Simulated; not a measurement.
# Charge state −1 of H_i (bond centre, by F) in MgF2 (P4_2/mnm)

One charge state (−1) of a hydrogen interstitial in MgF2 (P4_2/mnm), run in a cell of 72 host atoms with 1 H put in.

Method: plane-wave PAW DFT, PBEsol; relaxation and single points of a defect supercell at fixed charge in a uniform background.

**1. The starting structure**

The cell holds 73 atoms: 24 Mg, 48 F and 1 H. Its edges and angles: a = 9.279 Å, b = 9.279 Å, c = 9.191 Å, α = 90.0°, β = 90.0°, γ = 90.0°. It derives from MgF2 (space group P4_2/mnm). Nearest the centre at fractional (0.326, 0.674, 0.500): H73 at 0.00 Å, Mg25 at 0.99 Å, F28 at 1.00 Å, F27 at 2.24 Å, F35 at 2.24 Å, F33 at 2.24 Å, F29 at 2.24 Å, Mg62 at 2.75 Å. The cell carries charge −1.

The host's dielectric constants go in as inputs: (2.03, 2.03, 2.06) for the electrons alone, (5.73, 5.73, 4.84) with the ions, from a response run on this crystal (DFPT, PBEsol) at that run's own cell.

The cell's shortest repeat is 9.2 Å.

**2. Relaxing the atoms, PBEsol**

Each atom starts 0.05 Å or so off its site in a random direction: a symmetric start keeps its symmetry, and would miss off-centre moves and Jahn–Teller distortions. Forces are taken at one point at (¼, ¼, ¼). The cell holds 1 electron more than the neutral one, with a uniform background that keeps it neutral on the whole.

The input, qm1.relax/input.yaml:

```yaml
crystal:
  lattice:
    - [9.27873723, 0.0, 0.0]
    - [0.0, 9.27873723, 0.0]
    - [0.0, 0.0, 9.19092355]
  atoms:
    - { symbol: Mg, position: [0.25, 0.25, 0.16666667] }
    - { symbol: Mg, position: [0.0, 0.0, 0.0] }
    - { symbol: F, position: [0.34826869, 0.34826869, 0.0] }
    - { symbol: F, position: [0.40173131, 0.09826869, 0.16666667] }
    - { symbol: F, position: [0.15173131, 0.15173131, 0.0] }
    - { symbol: F, position: [0.09826869, 0.40173131, 0.16666667] }
    - { symbol: Mg, position: [0.25, 0.25, 0.5] }
    - { symbol: Mg, position: [0.0, 0.0, 0.33333333] }
    - { symbol: F, position: [0.34826869, 0.34826869, 0.33333333] }
    - { symbol: F, position: [0.40173131, 0.09826869, 0.5] }
    - { symbol: F, position: [0.15173131, 0.15173131, 0.33333333] }
    - { symbol: F, position: [0.09826869, 0.40173131, 0.5] }
    - { symbol: Mg, position: [0.25, 0.25, 0.83333333] }
    - { symbol: Mg, position: [0.0, 0.0, 0.66666667] }
    - { symbol: F, position: [0.34826869, 0.34826869, 0.66666667] }
    - { symbol: F, position: [0.40173131, 0.09826869, 0.83333333] }
    - { symbol: F, position: [0.15173131, 0.15173131, 0.66666667] }
    - { symbol: F, position: [0.09826869, 0.40173131, 0.83333333] }
    - { symbol: Mg, position: [0.25, 0.75, 0.16666667] }
    - { symbol: Mg, position: [0.0, 0.5, 0.0] }
    - { symbol: F, position: [0.34826869, 0.84826869, 0.0] }
    - { symbol: F, position: [0.40173131, 0.59826869, 0.16666667] }
    - { symbol: F, position: [0.15173131, 0.65173131, 0.0] }
    - { symbol: F, position: [0.09826869, 0.90173131, 0.16666667] }
    - { symbol: Mg, position: [0.25, 0.75, 0.5] }
    - { symbol: Mg, position: [0.0, 0.5, 0.33333333] }
    - { symbol: F, position: [0.34826869, 0.84826869, 0.33333333] }
    - { symbol: F, position: [0.40173131, 0.59826869, 0.5] }
    - { symbol: F, position: [0.15173131, 0.65173131, 0.33333333] }
    - { symbol: F, position: [0.09826869, 0.90173131, 0.5] }
    - { symbol: Mg, position: [0.25, 0.75, 0.83333333] }
    - { symbol: Mg, position: [0.0, 0.5, 0.66666667] }
    - { symbol: F, position: [0.34826869, 0.84826869, 0.66666667] }
    - { symbol: F, position: [0.40173131, 0.59826869, 0.83333333] }
    - { symbol: F, position: [0.15173131, 0.65173131, 0.66666667] }
    - { symbol: F, position: [0.09826869, 0.90173131, 0.83333333] }
    - { symbol: Mg, position: [0.75, 0.25, 0.16666667] }
    - { symbol: Mg, position: [0.5, 0.0, 0.0] }
    - { symbol: F, position: [0.84826869, 0.34826869, 0.0] }
    - { symbol: F, position: [0.90173131, 0.09826869, 0.16666667] }
    - { symbol: F, position: [0.65173131, 0.15173131, 0.0] }
    - { symbol: F, position: [0.59826869, 0.40173131, 0.16666667] }
    - { symbol: Mg, position: [0.75, 0.25, 0.5] }
    - { symbol: Mg, position: [0.5, 0.0, 0.33333333] }
    - { symbol: F, position: [0.84826869, 0.34826869, 0.33333333] }
    - { symbol: F, position: [0.90173131, 0.09826869, 0.5] }
    - { symbol: F, position: [0.65173131, 0.15173131, 0.33333333] }
    - { symbol: F, position: [0.59826869, 0.40173131, 0.5] }
    - { symbol: Mg, position: [0.75, 0.25, 0.83333333] }
    - { symbol: Mg, position: [0.5, 0.0, 0.66666667] }
    - { symbol: F, position: [0.84826869, 0.34826869, 0.66666667] }
    - { symbol: F, position: [0.90173131, 0.09826869, 0.83333333] }
    - { symbol: F, position: [0.65173131, 0.15173131, 0.66666667] }
    - { symbol: F, position: [0.59826869, 0.40173131, 0.83333333] }
    - { symbol: Mg, position: [0.75, 0.75, 0.16666667] }
    - { symbol: Mg, position: [0.5, 0.5, 0.0] }
    - { symbol: F, position: [0.84826869, 0.84826869, 0.0] }
    - { symbol: F, position: [0.90173131, 0.59826869, 0.16666667] }
    - { symbol: F, position: [0.65173131, 0.65173131, 0.0] }
    - { symbol: F, position: [0.59826869, 0.90173131, 0.16666667] }
    - { symbol: Mg, position: [0.75, 0.75, 0.5] }
    - { symbol: Mg, position: [0.5, 0.5, 0.33333333] }
    - { symbol: F, position: [0.84826869, 0.84826869, 0.33333333] }
    - { symbol: F, position: [0.90173131, 0.59826869, 0.5] }
    - { symbol: F, position: [0.65173131, 0.65173131, 0.33333333] }
    - { symbol: F, position: [0.59826869, 0.90173131, 0.5] }
    - { symbol: Mg, position: [0.75, 0.75, 0.83333333] }
    - { symbol: Mg, position: [0.5, 0.5, 0.66666667] }
    - { symbol: F, position: [0.84826869, 0.84826869, 0.66666667] }
    - { symbol: F, position: [0.90173131, 0.59826869, 0.83333333] }
    - { symbol: F, position: [0.65173131, 0.65173131, 0.66666667] }
    - { symbol: F, position: [0.59826869, 0.90173131, 0.83333333] }
    - { symbol: H, position: [0.32573, 0.67427, 0.5] }
  host:
    repeats: [2, 2, 3]
    atoms:
      - { symbol: Mg, position: [0.5, 0.5, 0.5] }
      - { symbol: Mg, position: [0.0, 0.0, 0.0] }
      - { symbol: F, position: [0.69653738, 0.69653738, 0.0] }
      - { symbol: F, position: [0.80346262, 0.19653738, 0.5] }
      - { symbol: F, position: [0.30346262, 0.30346262, 0.0] }
      - { symbol: F, position: [0.19653738, 0.80346262, 0.5] }
total_charge: -1
basis:
  ecutwfc: 420
  xc_grid: 2
hamiltonian:
  xc: pbesol
  pseudopotentials: { kind: paw, paw: { folder: soft_1 }, xc_functional: pbe }
kpoints:
  mp_grid: { grid: [1, 1, 1], shift: [0.25, 0.25, 0.25] }
scf:
  occupations: { method: fixed }
  max_iter: 80
output:
  forces: true
  charged_corrections:
    epsilon: [2.03, 2.03, 2.06]
    static_epsilon: [5.73, 5.73, 4.84]
    defect_position: [0.32573, 0.67427, 0.5]
relax:
  f_tol: 0.02
  max_steps: 80
  random_displacement: { amplitude: 0.05, seed: 8555 }
checkpoint:
  write: "../qm1.relax.run"
  compress: false
  write_wavefunctions: true
  write_every: 100000
```

The run is started by

```console
$ dft run input.yaml --threads 4 --pin off --max-ram 7536MiB --backend cpu --events-out ev --progress --plain --runs-dir out
```

Numbers of over 12 decimals in the logs are rounded to 6 here.

Log:

```text
[... repeated set-up lines and file paths are left out, and long positions are rounded to six places ...]
Engine: dft, aarch64-unknown-linux-gnu
Pseudopotentials: kind: paw
Pseudopotential: Mg, paw, valence charge 10, recommended cutoff 420 eV (normal), soft_1/Mg.paw
Pseudopotential: F, paw, valence charge 7, recommended cutoff 420 eV (normal), soft_1/F.paw
Pseudopotential: H, paw, valence charge 1, recommended cutoff 420 eV (normal), soft_1/H.paw
Functional definition: PBEsol
  exchange = pbesol_x
  correlation = pbesol_c
Crystal: 73 atoms, lattice volume = 791.292 Å³
Basis set: ecut = 420 eV, 15483 PW (Γ), exchange–correlation on 128×128×128 points (8 copies of the dense FFT grid, shifted against one another)
Bands: 362, of which v1, the nominal top of the filled ones, is band 289 counted from 1 (288 counted from 0)
Symmetry: 1 space group operations
k-points: 1
Non-local potential: Mg, projectors of the file, l = 0: 3, l = 1: 2, l = 2: 1
Non-local potential: F, projectors of the file, l = 0: 2, l = 1: 2, l = 2: 1
Non-local potential: H, projectors of the file, l = 0: 2, l = 1: 1
PAW form: soft (Blöchl's): semilocal exchange-correlation on the pseudo side does not see the compensation charge
PAW frozen core: Mg, regenerated for the run's functional, and the local potential with it (the file was generated under x = pbe(κ = 0.804, μ = 0.219515), c = pbe(β = 0.066725))
PAW frozen core: F, regenerated for the run's functional, and the local potential with it (the file was generated under x = pbe(κ = 0.804, μ = 0.219515), c = pbe(β = 0.066725))
PAW one-centre angular grid: Mg, 110 points (default); XC on 64 Gauss nodes
PAW one-centre angular grid: F, 110 points (default); XC on 64 Gauss nodes
PAW one-centre angular grid: H, 110 points (default); XC on 64 Gauss nodes
Initial density: superposition of atomic densities (chi_scale 0.1, normalization cell, long waves kept (reshape's long-wave potential 0.12 eV rms))
Initial wavefunctions: pseudopotential atomic-orbital guess
Functional: x = pbesol(κ = 0.804, μ = 0.123457), c = pbesol(β = 0.046)
SCF iter   1: F=—  HF=-84451.289920 eV  |F-HF|=—  |Δ(HF+E_count)|=         —  Δρ=1.19e-1  dr2=7.63e1  ethr=3.10e-3  ⟨swp⟩=5.0  Hψ=1126  notcnv=0  defer=69
preconditioner: auto → Resta (q_TF=auto, 2.589 Å⁻¹)  ε∞=3.6  [insulator: Δε(μ)=0.974 eV  Ē_g=13.814 eV  n_scr=250 (ndim 8)  ℏωp=22.5 eV  f_vac=0.003  ε∞_Penn≈3.6]
SCF iter   2: F=—  HF=-84428.601014 eV  |F-HF|=—  |Δ(HF+E_count)|=    2.27e1  Δρ=4.77e-2  dr2=1.58e1  ethr=3.10e-3  ⟨swp⟩=3.0  Hψ=685  notcnv=0  defer=70
SCF iter   3: F=—  HF=-84425.603320 eV  |F-HF|=—  |Δ(HF+E_count)|=    3.00e0  Δρ=2.08e-2  dr2=4.02e0  ethr=2.73e-3  ⟨swp⟩=3.0  Hψ=657  notcnv=0  defer=66
SCF iter   4: F=—  HF=-84424.956086 eV  |F-HF|=—  |Δ(HF+E_count)|=   6.47e-1  Δρ=1.40e-2  dr2=1.96e0  ethr=6.96e-4  ⟨swp⟩=3.0  Hψ=575  notcnv=0  defer=67
SCF iter   5: F=—  HF=-84424.622724 eV  |F-HF|=—  |Δ(HF+E_count)|=   3.33e-1  Δρ=3.48e-3  dr2=9.52e-2  ethr=3.40e-4  ⟨swp⟩=3.0  Hψ=584  notcnv=0  defer=70
SCF iter   6: F=—  HF=-84424.633171 eV  |F-HF|=—  |Δ(HF+E_count)|=   1.04e-2  Δρ=1.22e-3  dr2=1.20e-2  ethr=1.65e-5  ⟨swp⟩=2.0  Hψ=491  notcnv=0  defer=71
SCF iter   7: F=—  HF=-84424.639958 eV  |F-HF|=—  |Δ(HF+E_count)|=   6.79e-3  Δρ=4.89e-4  dr2=1.17e-3  ethr=2.07e-6  ⟨swp⟩=2.0  Hψ=443  notcnv=0  defer=71
SCF iter   8: F=—  HF=-84424.641803 eV  |F-HF|=—  |Δ(HF+E_count)|=   1.85e-3  Δρ=1.38e-4  dr2=1.08e-4  ethr=2.02e-7  ⟨swp⟩=2.0  Hψ=556  notcnv=0  defer=71
SCF iter   9: F=—  HF=-84424.641922 eV  |F-HF|=—  |Δ(HF+E_count)|=   1.19e-4  Δρ=5.56e-5  dr2=2.04e-5  ethr=1.86e-8  ⟨swp⟩=2.0  Hψ=489  notcnv=0  defer=71
SCF iter  10: F=-84424.641925 eV  HF=-84424.641924 eV  |F-HF|=4.03e-7  |Δ(HF+E_count)|=   2.18e-6  Δρ=2.15e-5  dr2=2.48e-6  ethr=1.73e-9  ⟨swp⟩=5.0  Hψ=1138  notcnv=0
SCF 1 converged in 10 iterations: F = -84424.641925 eV  dr2 = 2.48e-6
  greatest PAW one-centre occupation: 1.003 electrons in one spin orbital (limit 2), on the Mg atom at site 24 (counted from 0), in its partial waves of l = 1
relax step   1: F+E_penalty+E_count = -84424.64192475 eV  Δ(F+E_penalty+E_count) = +0.000e0 eV  max|allowed force component| = 1.704e1 eV/Å  Δτ_max = 0.0000 Å  (10 SCF iters, dr2 threshold 1.00e-5 eV, accepted)
[... the SCF cycles and remarks between the steps are left out from here to the last step ...]
relax step   2: F+E_penalty+E_count = -84428.24236668 eV  Δ(F+E_penalty+E_count) = -3.600e0 eV  max|allowed force component| = 1.075e1 eV/Å  Δτ_max = 0.1037 Å  (7 SCF iters, dr2 threshold 1.00e-4 eV, accepted)
relax step   3: F+E_penalty+E_count = -84431.66169730 eV  Δ(F+E_penalty+E_count) = -3.419e0 eV  max|allowed force component| = 3.578e0 eV/Å  Δτ_max = 0.1948 Å  (8 SCF iters, dr2 threshold 1.00e-4 eV, accepted)
relax step   4: F+E_penalty+E_count = -84433.12997350 eV  Δ(F+E_penalty+E_count) = -1.468e0 eV  max|allowed force component| = 2.594e0 eV/Å  Δτ_max = 0.2000 Å  (7 SCF iters, dr2 threshold 1.00e-4 eV, accepted)
relax step   5: F+E_penalty+E_count = -84433.84669063 eV  Δ(F+E_penalty+E_count) = -7.167e-1 eV  max|allowed force component| = 1.291e0 eV/Å  Δτ_max = 0.2000 Å  (6 SCF iters, dr2 threshold 1.00e-4 eV, accepted)
relax step   6: F+E_penalty+E_count = -84434.09851305 eV  Δ(F+E_penalty+E_count) = -2.518e-1 eV  max|allowed force component| = 9.047e-1 eV/Å  Δτ_max = 0.2000 Å  (5 SCF iters, dr2 threshold 1.00e-4 eV, accepted)
relax step   7: F+E_penalty+E_count = -84434.32996413 eV  Δ(F+E_penalty+E_count) = -2.315e-1 eV  max|allowed force component| = 1.226e0 eV/Å  Δτ_max = 0.2000 Å  (5 SCF iters, dr2 threshold 1.00e-4 eV, accepted)
relax step   8: F+E_penalty+E_count = -84434.70705969 eV  Δ(F+E_penalty+E_count) = -3.771e-1 eV  max|allowed force component| = 1.329e0 eV/Å  Δτ_max = 0.1953 Å  (5 SCF iters, dr2 threshold 1.00e-4 eV, accepted)
relax step   9: F+E_penalty+E_count = -84435.08058280 eV  Δ(F+E_penalty+E_count) = -3.735e-1 eV  max|allowed force component| = 1.318e0 eV/Å  Δτ_max = 0.1952 Å  (5 SCF iters, dr2 threshold 1.00e-4 eV, accepted)
relax step  10: F+E_penalty+E_count = -84435.56994875 eV  Δ(F+E_penalty+E_count) = -4.894e-1 eV  max|allowed force component| = 9.173e-1 eV/Å  Δτ_max = 0.1953 Å  (5 SCF iters, dr2 threshold 1.00e-4 eV, accepted)
relax step  11: F+E_penalty+E_count = -84436.10039801 eV  Δ(F+E_penalty+E_count) = -5.304e-1 eV  max|allowed force component| = 5.481e-1 eV/Å  Δτ_max = 0.2000 Å  (6 SCF iters, dr2 threshold 1.00e-4 eV, accepted)
relax step  12: F+E_penalty+E_count = -84436.44629509 eV  Δ(F+E_penalty+E_count) = -3.459e-1 eV  max|allowed force component| = 3.066e-1 eV/Å  Δτ_max = 0.2000 Å  (6 SCF iters, dr2 threshold 1.00e-4 eV, accepted)
relax step  13: F+E_penalty+E_count = -84436.59092047 eV  Δ(F+E_penalty+E_count) = -1.446e-1 eV  max|allowed force component| = 3.224e-1 eV/Å  Δτ_max = 0.2000 Å  (5 SCF iters, dr2 threshold 2.94e-5 eV, accepted)
relax step  14: F+E_penalty+E_count = -84436.64637192 eV  Δ(F+E_penalty+E_count) = -5.545e-2 eV  max|allowed force component| = 5.804e-2 eV/Å  Δτ_max = 0.2000 Å  (5 SCF iters, dr2 threshold 3.25e-5 eV, accepted)
SCF iter   1: F=—  HF=-84436.648927 eV  |F-HF|=—  |Δ(HF+E_count)|=         —  Δρ=1.54e-3  dr2=1.02e-2  ethr=1.37e-5  ⟨swp⟩=5.0  Hψ=701  notcnv=0  defer=71
SCF iter   2: F=—  HF=-84436.647104 eV  |F-HF|=—  |Δ(HF+E_count)|=   1.82e-3  Δρ=8.03e-4  dr2=2.81e-3  ethr=1.77e-6  ⟨swp⟩=2.0  Hψ=590  notcnv=0  defer=71
SCF iter   3: F=—  HF=-84436.646587 eV  |F-HF|=—  |Δ(HF+E_count)|=   5.17e-4  Δρ=1.22e-4  dr2=6.38e-5  ethr=4.86e-7  ⟨swp⟩=2.0  Hψ=561  notcnv=0  defer=71
SCF iter   4: F=—  HF=-84436.648534 eV  |F-HF|=—  |Δ(HF+E_count)|=   1.95e-3  Δρ=4.46e-5  dr2=7.46e-6  ethr=1.10e-8  ⟨swp⟩=2.0  Hψ=489  notcnv=0  defer=69
SCF iter   5: F=—  HF=-84436.648535 eV  |F-HF|=—  |Δ(HF+E_count)|=   1.29e-6  Δρ=1.18e-5  dr2=6.35e-7  ethr=1.29e-9  ⟨swp⟩=2.0  Hψ=496  notcnv=0  defer=69
SCF iter   6: F=-84436.648536 eV  HF=-84436.648536 eV  |F-HF|=4.27e-8  |Δ(HF+E_count)|=   2.07e-7  Δρ=4.18e-6  dr2=8.84e-8  ethr=1.73e-11  ⟨swp⟩=4.0  Hψ=1186  notcnv=0
SCF 15 converged in 6 iterations: F = -84436.648536 eV  dr2 = 8.84e-8
relax step  15: F+E_penalty+E_count = -84436.64853556 eV  Δ(F+E_penalty+E_count) = -2.164e-3 eV  max|allowed force component| = 1.015e-2 eV/Å  Δτ_max = 0.0178 Å  (6 SCF iters, accepted)
NSCF: frozen V_eff on 1 k-points
the band table was solved once a step of the walk had ended and its energy, with any forces and stress, was formed, with the checks that follow a solve (1508 applications of the Hamiltonian). They found nothing against the state; [...]
SCF converged after 6 iterations
Free energy (F): -84436.648536 eV
Harris-Foulkes:  -84436.648536 eV  (|F-HF|=4.27e-8)
Internal energy: -84436.648536 eV  (E = F + TS)
E sigma→0 (E₀):  -84436.648536 eV
Fermi energy:    5.888851 eV
--- Per-component energies (eV) ---
  E_band       = -9872.940760
  E_kinetic    = 11273.375464
  E_local      = -66107.339905  (includes V_loc(G=0)·N_el)
  E_nonlocal   = 8890.850011
  E_hartree    = 23085.184483
  E_xc         = -4324.983612
  E_vxc        = -5586.758363  (∫ρ·V_xc dr)
  E_paw        = -16476.148246  (= ΣΔE_a)
  E_vpaw       = -4513.449175  (= ΣTr[D̂ρ^β])
  E_aug_tail   = 0.029660  (compensation charges beyond the density's cutoff)
  E_ewald      = -40781.066334
  E_core_change = 3.449944  (= ΣΔE_core)
  E_smearing   = -0.000000  (= −TS)
  E_closure    = -0.000000  (closes the sum)
  E_deformation_potential = -12.871356  (in the stress; not in F)
  Σ components = -84436.648536   (vs F -84436.648536, Δ=0.00e0)
--- Forces (eV/Å), atoms counted from 1 ---
  atom   1  Mg     0.00045740     0.00025830     0.00047028
  atom   2  Mg     0.00228485     0.00020736    -0.00008414
  [... 22 atoms left out ...]
  atom  25  Mg    -0.00209227     0.00396351     0.00072738
  [... 1 atom left out ...]
  atom  27  F      0.00176788     0.00116424     0.00048364
  atom  28  F      0.00193666     0.00117915     0.00268775
  atom  29  F     -0.00265134    -0.00288157    -0.00147269
  atom  30  F     -0.00134085     0.00085965    -0.00047489
  [... 2 atoms left out ...]
  atom  33  F      0.00355224    -0.00095130    -0.00463355
  [... 1 atom left out ...]
  atom  35  F     -0.00271827    -0.00211859    -0.00021731
  [... 26 atoms left out ...]
  atom  62  Mg    -0.00170670    -0.00015576    -0.00288834
  [... 5 atoms left out ...]
  atom  68  Mg    -0.00424399     0.00221797    -0.00211725
  [... 4 atoms left out ...]
  atom  73  H      0.00446610    -0.01014813     0.00077674
  max |Σ_I F_I| component: 6.22e-5 eV/Å
--- Charged-cell corrections in eV (Makov–Payne, q = -1.000 e, ε = [5.730, 5.730, 4.840]) ---
  F (periodic)     = -84436.648536  (uncorrected; the corrections below are reported, never added to it)
  E_corr1          = +0.406973  (monopole, q²α_M/2ε̄L, of the cell on which ε is isotropic)
  F Makov-Payne    = -84436.241563  (F + E_corr1; no measured alignment; for a localised charge, not one spread in a band: unchecked)
  no potential alignment in this run, which stands beside a crystal: run the host's input off dft write-host-input, and read the two finished runs by dft place-levels (neither reads a slab, a wire or a sheet, whose cell leaves a vacuum)
--- Band table (eV) ---
  k-point 0: bands = ["-68.3754", "-68.3511", "-68.3471", "-68.3402", [... 354 left out ...] "17.8339", "17.8905", "17.9443", "17.9936"]
--- Relaxed structure (15 steps of the walk, 15 accepted, 0 SCFs on fresh bases) ---
  F+E_penalty+E_count = -84436.64853556 eV   max|allowed force component| = 1.015e-2 eV/Å
  atoms:
    - { symbol: Mg, position: [0.246008, 0.243067, 0.163486] }
    - { symbol: Mg, position: [-0.008539, 0.001861, 0.001482] }
    [... 22 atoms left out ...]
    - { symbol: Mg, position: [0.267338, 0.752412, 0.509408] }
    [... 1 atom left out ...]
    - { symbol: F, position: [0.350822, 0.849250, 0.331545] }
    - { symbol: F, position: [0.369581, 0.560807, 0.477488] }
    - { symbol: F, position: [0.147717, 0.656892, 0.332154] }
    - { symbol: F, position: [0.094833, 0.896691, 0.496377] }
    [... 2 atoms left out ...]
    - { symbol: F, position: [0.293297, 0.897224, 0.688724] }
    [... 1 atom left out ...]
    - { symbol: F, position: [0.153956, 0.650434, 0.667989] }
    [... 26 atoms left out ...]
    - { symbol: Mg, position: [0.497428, 0.491611, 0.327464] }
    [... 5 atoms left out ...]
    - { symbol: Mg, position: [0.490690, 0.521205, 0.657578] }
    [... 4 atoms left out ...]
    - { symbol: H, position: [0.461566, 0.751517, 0.603263] }
```

Wall time 3.2 min (4 threads of Arm Neoverse V1, shared host); peak memory 1.8 GiB; 12 min of CPU time.

Step by step:

```tsv
step	energy less that of the first step (eV)	largest force component (eV/Å)
1	0.0000	17.0432
2	-3.6004	10.7471
3	-7.0198	3.5777
4	-8.4880	2.5939
5	-9.2048	1.2905
6	-9.4566	0.9047
7	-9.6880	1.2259
8	-10.0651	1.3291
9	-10.4387	1.3182
10	-10.9280	0.9173
11	-11.4585	0.5481
12	-11.8044	0.3066
13	-11.9490	0.3224
14	-12.0044	0.0580
15	-12.0066	0.0101
```

The atoms that moved most (Å, from the sites as typed, ahead of the random displacement, the mean shift of all atoms taken out):

```tsv
atom	dx	dy	dz	length
H73	1.263	0.714	0.945	1.731
F33	-0.508	0.451	0.198	0.708
F28	-0.296	-0.350	-0.211	0.505
F71	0.222	-0.171	0.036	0.282
F66	0.192	0.170	-0.117	0.282
F36	-0.201	-0.095	0.091	0.241
Mg68	-0.084	0.194	-0.088	0.229
Mg50	-0.072	-0.197	-0.055	0.217
```

The largest force component ends at 0.0101 eV/Å, within the tolerance of 0.02 eV/Å. The energy fell by 12.01 eV, counted from the randomly displaced start.

Neighbours of H73 at the end:

```tsv
atom	distance (Å)
Mg25	1.998
Mg50	2.195
F33	2.210
Mg68	2.211
F28	2.279
F71	2.350
F66	2.389
F34	2.646
```

(Continued in part 2 of 2.)

[Logs are printed without paths, hosts, clocks, repeated set-up lines and the standing remarks that a program may print on its own settings, such as how far it seeks lower states.]

[Hosts, paths, dates, database ids (printed as entryN), source tags and the programs' standing remarks are cut or masked in the printed files.]

[A defect's name tells the site on which it was built; relaxed atoms can leave that site.]

[For some hosts the program warned that the k-mesh of the response run may be too coarse for force constants and the static dielectric constant; such warnings are not shown here.]
